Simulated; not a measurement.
ZnCl2 sheet (P-4m2):

```xyz
3
Lattice="3.7287 -0.0008 0.0000 0.0052 3.7290 0.0000 0.0000 0.0000 29.1205" Properties=species:S:1:pos:R:3 pbc="T T T"
Zn    0.0228    1.8800    9.4111
Cl    0.0200    0.0157    8.0559
Cl    1.8871    1.8804   10.7663
```

Task: How large are the leading components of χ(2) far below the gap, by density functional theory with PBE, without spin-orbit coupling?

Result: By program:

| component | unnamed code, PBE, with local fields (nm·pm/V) |
| --- | --- |
| xxz | 0.7 |
| yyz | 0.7 |

Sizes are given without sign. The space group P-4m2 has no centre of inversion. A semilocal gap that is too small makes χ(2) too large.

Cells made by substitution are models, which may or may not match a known phase.

Run times and hardware (PBE, ZnCl2, 3 atoms, k-mesh 7×7×1, cutoff 420 eV), all on 4 threads of Intel Xeon 6975P-C (Granite Rapids), shared host:

| run | wall time |
| --- | --- |
| cell relaxation | 11 s |
| SCF and bands | 6 s |
| dielectric response | 95 s |

[Logs are printed without paths, hosts, clocks, repeated set-up lines and the standing remarks that a program may print on its own settings, such as how far it seeks lower states.]
